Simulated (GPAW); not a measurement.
## ZnO (zincite): what the settings do to the optical spectrum

Aim: to see which settings the spectrum of ZnO (zincite) depends on, and what each costs.

Program: GPAW 26.7.0. Level of theory: DFT, PBE, plane-wave PAW (GPAW data sets), scalar-relativistic, RPA, optical limit. Results are calculated unless marked as measured.

This is a report of a sequence of runs, with most program output left out.

### 1. Set-up

It takes space group P6_3mc (No. 186, hexagonal). The conventional cell has a = 3.249 Å, b = 3.249 Å, c = 5.206 Å, α = 90.00°, β = 90.00°, γ = 120.00°. Nearest to Zn lie 4 O at 1.97 to 1.98 Å. O has 4 Zn at 1.97 to 1.98 Å nearest. Farther neighbours and most contacts between anions are not listed.

As a file:

```cif
data_structure
_symmetry_space_group_name_H-M 'P6_3mc'
_symmetry_Int_Tables_number 186
_cell_length_a 3.2493
_cell_length_b 3.2493
_cell_length_c 5.2057
_cell_angle_alpha 90.000
_cell_angle_beta 90.000
_cell_angle_gamma 120.000
_cell_volume 47.60
loop_
_atom_site_label
_atom_site_type_symbol
_atom_site_symmetry_multiplicity
_atom_site_Wyckoff_symbol
_atom_site_fract_x
_atom_site_fract_y
_atom_site_fract_z
_atom_site_occupancy
Zn1 Zn 2 b 0.66667 0.33333 0.00000 1
O1 O 2 b 0.33333 0.66667 0.87901 1
```

### 2. Dielectric function, RPA

Transitions between filled and empty bands, summed over the zone, give the optical response, so mesh, band count and broadening shape it.

The induced potential is part of this response.

File df.py:

```python
from gpaw.response.df import DielectricFunction

df = DielectricFunction('full.gpw', frequencies={'type': 'nonlinear', 'domega0': 0.03, 'omega2': 8},
                        ecut=50,
                        eta=0.15,
                        nbands=42,
                        txt='df.txt')
for direction in ['x', 'z']:
    df.get_dielectric_function(xc='RPA', direction=direction, filename=f'df_{direction}.csv')
```

Launch:

```console
$ OMP_NUM_THREADS=1 python df.py
```

The job ended after 16 s (1 thread of Intel Xeon Platinum 8488C (Sapphire Rapids), shared host; peak memory 0.26 GiB).

Read-outs, printed or worked out from the files:

| Quantity | Value |
| --- | --- |
| electronic dielectric constant ε∞, mean over x, y and z (by symmetry where fewer were run) | 5.508 |
| main peak of Im epsilon, first axis | 10.58 eV |

The Im ε has structure finer than the step of the table below, so its rows give means over 0.25 eV, whole bins alone (the curve runs from 0 to 14.0 eV). Peaks (eV: height): E ∥ x 0.780: 1.97, 1.417: 2.23, 1.912: 2.38, 3.552: 2.06, 4.700: 1.96, 6.985: 2.94, 10.591: 3.99; E ∥ z 1.451: 2.81, 4.654: 2.41, 6.073: 2.84, 6.985: 3.96, 8.330: 2.54, 10.808: 3.37, 12.023: 3.99.

Values under the direct gap are tails of Lorentzian lines. The Im ε by photon energy; means over each step:

| photon energy (eV) | E ∥ x | E ∥ z |
| --- | --- | --- |
| 0.25 | 0.147 | 0.111 |
| 0.50 | 0.561 | 0.367 |
| 0.75 | 1.67 | 1.35 |
| 1.00 | 0.958 | 1.19 |
| 1.25 | 1.32 | 1.33 |
| 1.50 | 1.91 | 2.37 |
| 1.75 | 1.73 | 1.36 |
| 2.00 | 1.96 | 1.76 |
| 2.25 | 1.33 | 1.76 |
| 2.50 | 1.74 | 2.10 |
| 2.75 | 1.77 | 1.89 |
| 3.00 | 1.56 | 1.41 |
| 3.25 | 1.31 | 1.50 |
| 3.50 | 1.86 | 2.11 |
| 3.75 | 1.66 | 1.87 |
| 4.00 | 1.29 | 1.37 |
| 4.25 | 1.49 | 1.24 |
| 4.50 | 1.74 | 2.13 |
| 4.75 | 1.89 | 2.04 |
| 5.00 | 1.55 | 1.52 |
| 5.25 | 1.67 | 1.82 |
| 5.50 | 1.82 | 1.57 |
| 5.75 | 2.14 | 2.20 |
| 6.00 | 2.41 | 2.66 |
| 6.25 | 2.45 | 2.40 |
| 6.50 | 2.52 | 2.24 |
| 6.75 | 2.53 | 2.91 |
| 7.00 | 2.83 | 3.77 |
| 7.25 | 2.37 | 2.75 |
| 7.50 | 2.28 | 2.27 |
| 7.75 | 2.08 | 2.01 |
| 8.00 | 2.02 | 2.15 |
| 8.25 | 2.00 | 2.49 |
| 8.50 | 2.01 | 2.36 |
| 8.75 | 2.03 | 2.27 |
| 9.00 | 2.08 | 2.37 |
| 9.25 | 2.37 | 2.49 |
| 9.50 | 2.73 | 2.32 |
| 9.75 | 3.08 | 2.14 |
| 10.00 | 3.55 | 2.01 |
| 10.25 | 3.77 | 2.29 |
| 10.50 | 3.91 | 2.80 |
| 10.75 | 3.82 | 3.30 |
| 11.00 | 3.51 | 3.05 |
| 11.25 | 3.16 | 2.76 |
| 11.50 | 2.95 | 2.86 |
| 11.75 | 3.08 | 3.19 |
| 12.00 | 3.24 | 3.89 |
| 12.25 | 2.96 | 3.77 |
| 12.50 | 2.94 | 3.59 |
| 12.75 | 3.04 | 3.81 |
| 13.00 | 2.90 | 3.58 |
| 13.25 | 2.79 | 3.40 |
| 13.50 | 2.88 | 3.51 |
| 13.75 | 3.04 | 3.63 |

### 3. Scissors of 0.4 eV

A scissors shift moves all empty bands up rigidly, as a cheap stand-in for the quasiparticle correction.

df.py, as its differences from that of step 2:

```diff
@@ -6,2 +6,3 @@
                         nbands=42,
+                        eshift=0.4,
                         txt='df.txt')
```

Launch:

```console
$ OMP_NUM_THREADS=1 python df.py
```

Elapsed: 15 s, on 1 thread; peak memory 0.26 GiB.

This step gave:

```
electronic dielectric constant ε∞, mean over x, y and z (by symmetry where fewer were run) : 4.958
main peak of Im epsilon, first axis                                                        : 10.97 eV
```

The Im ε, E ∥ x has structure finer than the step of the table below, so its rows give means over 0.5 eV, whole bins alone (the curve runs from 0 to 14.0 eV). Peaks (eV: height): base run 0.78: 1.97, 1.42: 2.23, 1.91: 2.38, 3.55: 2.06, 4.70: 1.96, 6.99: 2.94, 10.59: 3.99; scissors of 0.4 eV 1.18: 2.00, 1.84: 2.24, 2.28: 2.38, 3.98: 2.07, 5.08: 1.97, 7.38: 2.94, 10.95: 3.99.

The runs together, line E ∥ x. Im ε, E ∥ x against photon energy; means over each step:

| photon energy (eV) | base run | scissors of 0.4 eV |
| --- | --- | --- |
| 0.5 | 0.714 | 0.129 |
| 1.0 | 1.17 | 1.08 |
| 1.5 | 1.73 | 1.13 |
| 2.0 | 1.83 | 1.82 |
| 2.5 | 1.63 | 1.70 |
| 3.0 | 1.54 | 1.74 |
| 3.5 | 1.72 | 1.46 |
| 4.0 | 1.38 | 1.76 |
| 4.5 | 1.75 | 1.38 |
| 5.0 | 1.63 | 1.81 |
| 5.5 | 1.86 | 1.61 |
| 6.0 | 2.38 | 1.96 |
| 6.5 | 2.51 | 2.42 |
| 7.0 | 2.67 | 2.52 |
| 7.5 | 2.25 | 2.63 |
| 8.0 | 2.01 | 2.20 |
| 8.5 | 2.01 | 2.01 |
| 9.0 | 2.12 | 2.02 |
| 9.5 | 2.71 | 2.20 |
| 10.0 | 3.51 | 2.87 |
| 10.5 | 3.87 | 3.63 |
| 11.0 | 3.50 | 3.87 |
| 11.5 | 2.99 | 3.37 |
| 12.0 | 3.17 | 3.01 |
| 12.5 | 2.96 | 3.12 |
| 13.0 | 2.90 | 2.99 |
| 13.5 | 2.90 | 2.86 |

ε∞ goes from 5.51 to 4.96 and the main peak goes from 10.6 to 11.0 eV, at about the same cost.

### 4. Scissors of 0.8 eV

df.py, as its differences from that of step 3:

```diff
@@ -6,3 +6,3 @@
                         nbands=42,
-                        eshift=0.4,
+                        eshift=0.8,
                         txt='df.txt')
```

Launch:

```console
$ OMP_NUM_THREADS=1 python df.py
```

Run time: 15 s. Hardware: 1 thread; peak memory 0.26 GiB.

Read-outs, printed or worked out from the files:

```
electronic dielectric constant ε∞, mean over x, y and z (by symmetry where fewer were run) : 4.588
main peak of Im epsilon, first axis                                                        : 11.38 eV
```

The Im ε, E ∥ x has structure finer than the step of the table below, so its rows give means over 0.5 eV, whole bins alone (the curve runs from 0 to 14.0 eV). Peaks (eV: height): base run 0.78: 1.97, 1.42: 2.23, 1.91: 2.38, 3.55: 2.06, 4.70: 1.96, 6.99: 2.94, 10.59: 3.99; scissors of 0.8 eV 1.56: 2.00, 2.24: 2.23, 2.70: 2.39, 4.38: 2.07, 5.47: 1.96, 7.79: 2.94, 11.40: 3.99.

The runs together, line E ∥ x. Table of Im ε, E ∥ x by photon energy; means over each step:

| photon energy (eV) | base run | scissors of 0.8 eV |
| --- | --- | --- |
| 0.5 | 0.714 | 0.0530 |
| 1.0 | 1.17 | 0.203 |
| 1.5 | 1.73 | 1.28 |
| 2.0 | 1.83 | 1.31 |
| 2.5 | 1.63 | 1.86 |
| 3.0 | 1.54 | 1.54 |
| 3.5 | 1.72 | 1.80 |
| 4.0 | 1.38 | 1.42 |
| 4.5 | 1.75 | 1.73 |
| 5.0 | 1.63 | 1.44 |
| 5.5 | 1.86 | 1.82 |
| 6.0 | 2.38 | 1.63 |
| 6.5 | 2.51 | 2.06 |
| 7.0 | 2.67 | 2.45 |
| 7.5 | 2.25 | 2.58 |
| 8.0 | 2.01 | 2.51 |
| 8.5 | 2.01 | 2.14 |
| 9.0 | 2.12 | 2.01 |
| 9.5 | 2.71 | 2.03 |
| 10.0 | 3.51 | 2.31 |
| 10.5 | 3.87 | 3.03 |
| 11.0 | 3.50 | 3.73 |
| 11.5 | 2.99 | 3.84 |
| 12.0 | 3.17 | 3.25 |
| 12.5 | 2.96 | 3.06 |
| 13.0 | 2.90 | 3.04 |
| 13.5 | 2.90 | 3.01 |

ε∞ goes from 5.51 to 4.59 and the main peak goes from 10.6 to 11.4 eV, at about the same cost.

### 5. Scissors of 1.2 eV

df.py, as its differences from that of step 4:

```diff
@@ -6,3 +6,3 @@
                         nbands=42,
-                        eshift=0.8,
+                        eshift=1.2,
                         txt='df.txt')
```

Launch:

```console
$ OMP_NUM_THREADS=1 python df.py
```

The job ended after 15 s (1 thread; peak memory 0.26 GiB).

Read-outs, printed or worked out from the files:

| Item | Value |
| --- | --- |
| electronic dielectric constant ε∞, mean over x, y and z (by symmetry where fewer were run) | 4.313 |
| main peak of Im epsilon, first axis | 11.78 eV |

The Im ε, E ∥ x has structure finer than the step of the table below, so its rows give means over 0.25 eV, whole bins alone (the curve runs from 0 to 14.0 eV). Peaks (eV: height): base run 0.780: 1.97, 1.417: 2.23, 1.912: 2.38, 3.552: 2.06, 4.700: 1.96, 6.985: 2.94, 10.591: 3.99; scissors of 1.2 eV 1.985: 2.00, 2.624: 2.25, 3.098: 2.39, 4.793: 2.06, 5.867: 1.97, 8.208: 2.93, 11.787: 3.99.

The runs together, line E ∥ x. Im ε, E ∥ x against photon energy; means over each step:

| photon energy (eV) | base run | scissors of 1.2 eV |
| --- | --- | --- |
| 0.25 | 0.147 | 0.0137 |
| 0.50 | 0.561 | 0.0291 |
| 0.75 | 1.67 | 0.0489 |
| 1.00 | 0.958 | 0.0783 |
| 1.25 | 1.32 | 0.131 |
| 1.50 | 1.91 | 0.261 |
| 1.75 | 1.73 | 0.806 |
| 2.00 | 1.96 | 1.71 |
| 2.25 | 1.33 | 0.909 |
| 2.50 | 1.74 | 1.61 |
| 2.75 | 1.77 | 1.78 |
| 3.00 | 1.56 | 1.93 |
| 3.25 | 1.31 | 1.79 |
| 3.50 | 1.86 | 1.36 |
| 3.75 | 1.66 | 1.81 |
| 4.00 | 1.29 | 1.78 |
| 4.25 | 1.49 | 1.47 |
| 4.50 | 1.74 | 1.38 |
| 4.75 | 1.89 | 1.93 |
| 5.00 | 1.55 | 1.56 |
| 5.25 | 1.67 | 1.29 |
| 5.50 | 1.82 | 1.55 |
| 5.75 | 2.14 | 1.80 |
| 6.00 | 2.41 | 1.84 |
| 6.25 | 2.45 | 1.51 |
| 6.50 | 2.52 | 1.74 |
| 6.75 | 2.53 | 1.84 |
| 7.00 | 2.83 | 2.22 |
| 7.25 | 2.37 | 2.44 |
| 7.50 | 2.28 | 2.45 |
| 7.75 | 2.08 | 2.54 |
| 8.00 | 2.02 | 2.57 |
| 8.25 | 2.00 | 2.80 |
| 8.50 | 2.01 | 2.29 |
| 8.75 | 2.03 | 2.31 |
| 9.00 | 2.08 | 2.01 |
| 9.25 | 2.37 | 2.05 |
| 9.50 | 2.73 | 1.97 |
| 9.75 | 3.08 | 2.04 |
| 10.00 | 3.55 | 2.03 |
| 10.25 | 3.77 | 2.13 |
| 10.50 | 3.91 | 2.44 |
| 10.75 | 3.82 | 2.81 |
| 11.00 | 3.51 | 3.17 |
| 11.25 | 3.16 | 3.63 |
| 11.50 | 2.95 | 3.79 |
| 11.75 | 3.08 | 3.94 |
| 12.00 | 3.24 | 3.76 |
| 12.25 | 2.96 | 3.45 |
| 12.50 | 2.94 | 3.12 |
| 12.75 | 3.04 | 2.94 |
| 13.00 | 2.90 | 3.15 |
| 13.25 | 2.79 | 3.20 |
| 13.50 | 2.88 | 2.92 |
| 13.75 | 3.04 | 2.99 |

ε∞ goes from 5.51 to 4.31 and the main peak goes from 10.6 to 11.8 eV, at about the same cost.

### 6. Scissors of 1.6 eV

df.py, as its differences from that of step 5:

```diff
@@ -6,3 +6,3 @@
                         nbands=42,
-                        eshift=1.2,
+                        eshift=1.6,
                         txt='df.txt')
```

Launch:

```console
$ OMP_NUM_THREADS=1 python df.py
```

It took 15 s on 1 thread; peak memory 0.26 GiB.

Numbers from this step:

```
electronic dielectric constant ε∞, mean over x, y and z (by symmetry where fewer were run) : 4.093
main peak of Im epsilon, first axis                                                        : 12.18 eV
```

The Im ε, E ∥ x has structure finer than the step of the table below, so its rows give means over 0.25 eV, whole bins alone (the curve runs from 0 to 14.0 eV). Peaks (eV: height): base run 0.780: 1.97, 1.417: 2.23, 1.912: 2.38, 3.552: 2.06, 4.700: 1.96, 6.985: 2.94, 10.591: 3.99; scissors of 1.6 eV 2.356: 2.00, 3.018: 2.24, 3.510: 2.39, 5.173: 2.07, 6.282: 1.97, 8.578: 2.94, 12.181: 4.00.

The runs together, line E ∥ x. The Im ε, E ∥ x by photon energy; means over each step:

| photon energy (eV) | base run | scissors of 1.6 eV |
| --- | --- | --- |
| 0.25 | 0.147 | 0.00908 |
| 0.50 | 0.561 | 0.0189 |
| 0.75 | 1.67 | 0.0305 |
| 1.00 | 0.958 | 0.0454 |
| 1.25 | 1.32 | 0.0666 |
| 1.50 | 1.91 | 0.102 |
| 1.75 | 1.73 | 0.173 |
| 2.00 | 1.96 | 0.388 |
| 2.25 | 1.33 | 1.34 |
| 2.50 | 1.74 | 1.38 |
| 2.75 | 1.77 | 0.981 |
| 3.00 | 1.56 | 1.98 |
| 3.25 | 1.31 | 1.57 |
| 3.50 | 1.86 | 2.15 |
| 3.75 | 1.66 | 1.49 |
| 4.00 | 1.29 | 1.52 |
| 4.25 | 1.49 | 1.82 |
| 4.50 | 1.74 | 1.73 |
| 4.75 | 1.89 | 1.32 |
| 5.00 | 1.55 | 1.61 |
| 5.25 | 1.67 | 1.88 |
| 5.50 | 1.82 | 1.39 |
| 5.75 | 2.14 | 1.37 |
| 6.00 | 2.41 | 1.64 |
| 6.25 | 2.45 | 1.90 |
| 6.50 | 2.52 | 1.70 |
| 6.75 | 2.53 | 1.54 |
| 7.00 | 2.83 | 1.81 |
| 7.25 | 2.37 | 1.97 |
| 7.50 | 2.28 | 2.34 |
| 7.75 | 2.08 | 2.46 |
| 8.00 | 2.02 | 2.47 |
| 8.25 | 2.00 | 2.55 |
| 8.50 | 2.01 | 2.73 |
| 8.75 | 2.03 | 2.61 |
| 9.00 | 2.08 | 2.24 |
| 9.25 | 2.37 | 2.25 |
| 9.50 | 2.73 | 1.96 |
| 9.75 | 3.08 | 2.06 |
| 10.00 | 3.55 | 1.97 |
| 10.25 | 3.77 | 2.06 |
| 10.50 | 3.91 | 2.03 |
| 10.75 | 3.82 | 2.25 |
| 11.00 | 3.51 | 2.57 |
| 11.25 | 3.16 | 2.95 |
| 11.50 | 2.95 | 3.36 |
| 11.75 | 3.08 | 3.73 |
| 12.00 | 3.24 | 3.86 |
| 12.25 | 2.96 | 3.92 |
| 12.50 | 2.94 | 3.65 |
| 12.75 | 3.04 | 3.31 |
| 13.00 | 2.90 | 3.03 |
| 13.25 | 2.79 | 2.98 |
| 13.50 | 2.88 | 3.24 |
| 13.75 | 3.04 | 3.09 |

ε∞ goes from 5.51 to 4.09 and the main peak goes from 10.6 to 12.2 eV, at about the same cost.

### 7. Scissors of 2 eV

df.py, as its differences from that of step 6:

```diff
@@ -6,3 +6,3 @@
                         nbands=42,
-                        eshift=1.6,
+                        eshift=2.0,
                         txt='df.txt')
```

Launch:

```console
$ OMP_NUM_THREADS=1 python df.py
```

Wall time 15 s (1 thread); peak memory 0.26 GiB.

This step gave:

```
electronic dielectric constant ε∞, mean over x, y and z (by symmetry where fewer were run) : 3.913
main peak of Im epsilon, first axis                                                        : 12.58 eV
```

The Im ε, E ∥ x has structure finer than the step of the table below, so its rows give means over 0.5 eV, whole bins alone (the curve runs from 0 to 14.0 eV). Peaks (eV: height): base run 0.78: 1.97, 1.42: 2.23, 1.91: 2.38, 3.55: 2.06, 4.70: 1.96, 6.99: 2.94, 10.59: 3.99; scissors of 2 eV 2.78: 2.01, 3.43: 2.25, 3.89: 2.39, 5.56: 2.07, 6.66: 1.96, 9.02: 2.92, 12.59: 3.99.

The runs together, line E ∥ x. Table of Im ε, E ∥ x by photon energy; means over each step:

| photon energy (eV) | base run | scissors of 2 eV |
| --- | --- | --- |
| 0.5 | 0.714 | 0.0134 |
| 1.0 | 1.17 | 0.0305 |
| 1.5 | 1.73 | 0.0590 |
| 2.0 | 1.83 | 0.134 |
| 2.5 | 1.63 | 0.778 |
| 3.0 | 1.54 | 1.21 |
| 3.5 | 1.72 | 1.76 |
| 4.0 | 1.38 | 1.84 |
| 4.5 | 1.75 | 1.65 |
| 5.0 | 1.63 | 1.55 |
| 5.5 | 1.86 | 1.73 |
| 6.0 | 2.38 | 1.39 |
| 6.5 | 2.51 | 1.75 |
| 7.0 | 2.67 | 1.63 |
| 7.5 | 2.25 | 1.86 |
| 8.0 | 2.01 | 2.38 |
| 8.5 | 2.01 | 2.51 |
| 9.0 | 2.12 | 2.68 |
| 9.5 | 2.71 | 2.26 |
| 10.0 | 3.51 | 2.02 |
| 10.5 | 3.87 | 2.01 |
| 11.0 | 3.50 | 2.12 |
| 11.5 | 2.99 | 2.73 |
| 12.0 | 3.17 | 3.51 |
| 12.5 | 2.96 | 3.89 |
| 13.0 | 2.90 | 3.51 |
| 13.5 | 2.90 | 3.01 |

ε∞ goes from 5.51 to 3.91 and the main peak goes from 10.6 to 12.6 eV, at about the same cost.

### 8. The ladder

Times are for 1 thread of Intel Xeon Platinum 8488C (Sapphire Rapids), shared host. The series side by side:

| no. | run | electronic dielectric constant ε∞, mean over x, y and z (by symmetry where fewer were run) | main peak of Im epsilon, first axis (eV) | time | memory (GiB) |
| --- | --- | --- | --- | --- | --- |
| 1 | dielectric function, RPA | 5.508 | 10.58 | 16 s | 0.26 |
| 2 | scissors of 0.4 eV | 4.958 | 10.97 | 15 s | 0.26 |
| 3 | scissors of 0.8 eV | 4.588 | 11.38 | 15 s | 0.26 |
| 4 | scissors of 1.2 eV | 4.313 | 11.78 | 15 s | 0.26 |
| 5 | scissors of 1.6 eV | 4.093 | 12.18 | 15 s | 0.26 |
| 6 | scissors of 2 eV | 3.913 | 12.58 | 15 s | 0.26 |

### 9. What came out

```json
{
 "electronic dielectric constant ε∞, mean over x, y and z (by symmetry where fewer were run) (RPA)": "5.51",
 "main peak of Im epsilon, first axis": "10.6 eV"
}
```

In words: ε∞ moves most in “scissors of 2 eV” (-29 %), “scissors of 1.6 eV” (-26 %) and “scissors of 1.2 eV” (-22 %). Local fields change the static value along x from 5.63 to 5.51 (-2 %). Across the runs of step 8 the electronic dielectric constant ε∞, mean over x, y and z (by symmetry where fewer were run) runs from 3.91 (scissors of 2 eV) to 5.51 (dielectric function, RPA). Excitons and phonon-assisted transitions are missing; PBE gaps are as a rule too small, which pulls the onset down and ε∞ up. The sum runs over mesh points, so small or evenly spaced maxima can still be ripples of the mesh. In this version of GPAW the matrix elements of the optical limit are incomplete, which can lower ε − 1 by up to a tenth where first-row anions or d states rule, and shift it by more in d metals.

[Machine, clock and banner lines and Python warnings are left out of the logs.]

[Logs are printed without paths, hosts, clocks, repeated set-up lines and the standing remarks that a program may print on its own settings, such as how far it seeks lower states.]

[Hosts, paths, dates, database ids (printed as entryN), source tags and the programs' standing remarks are cut or masked in the printed files.]
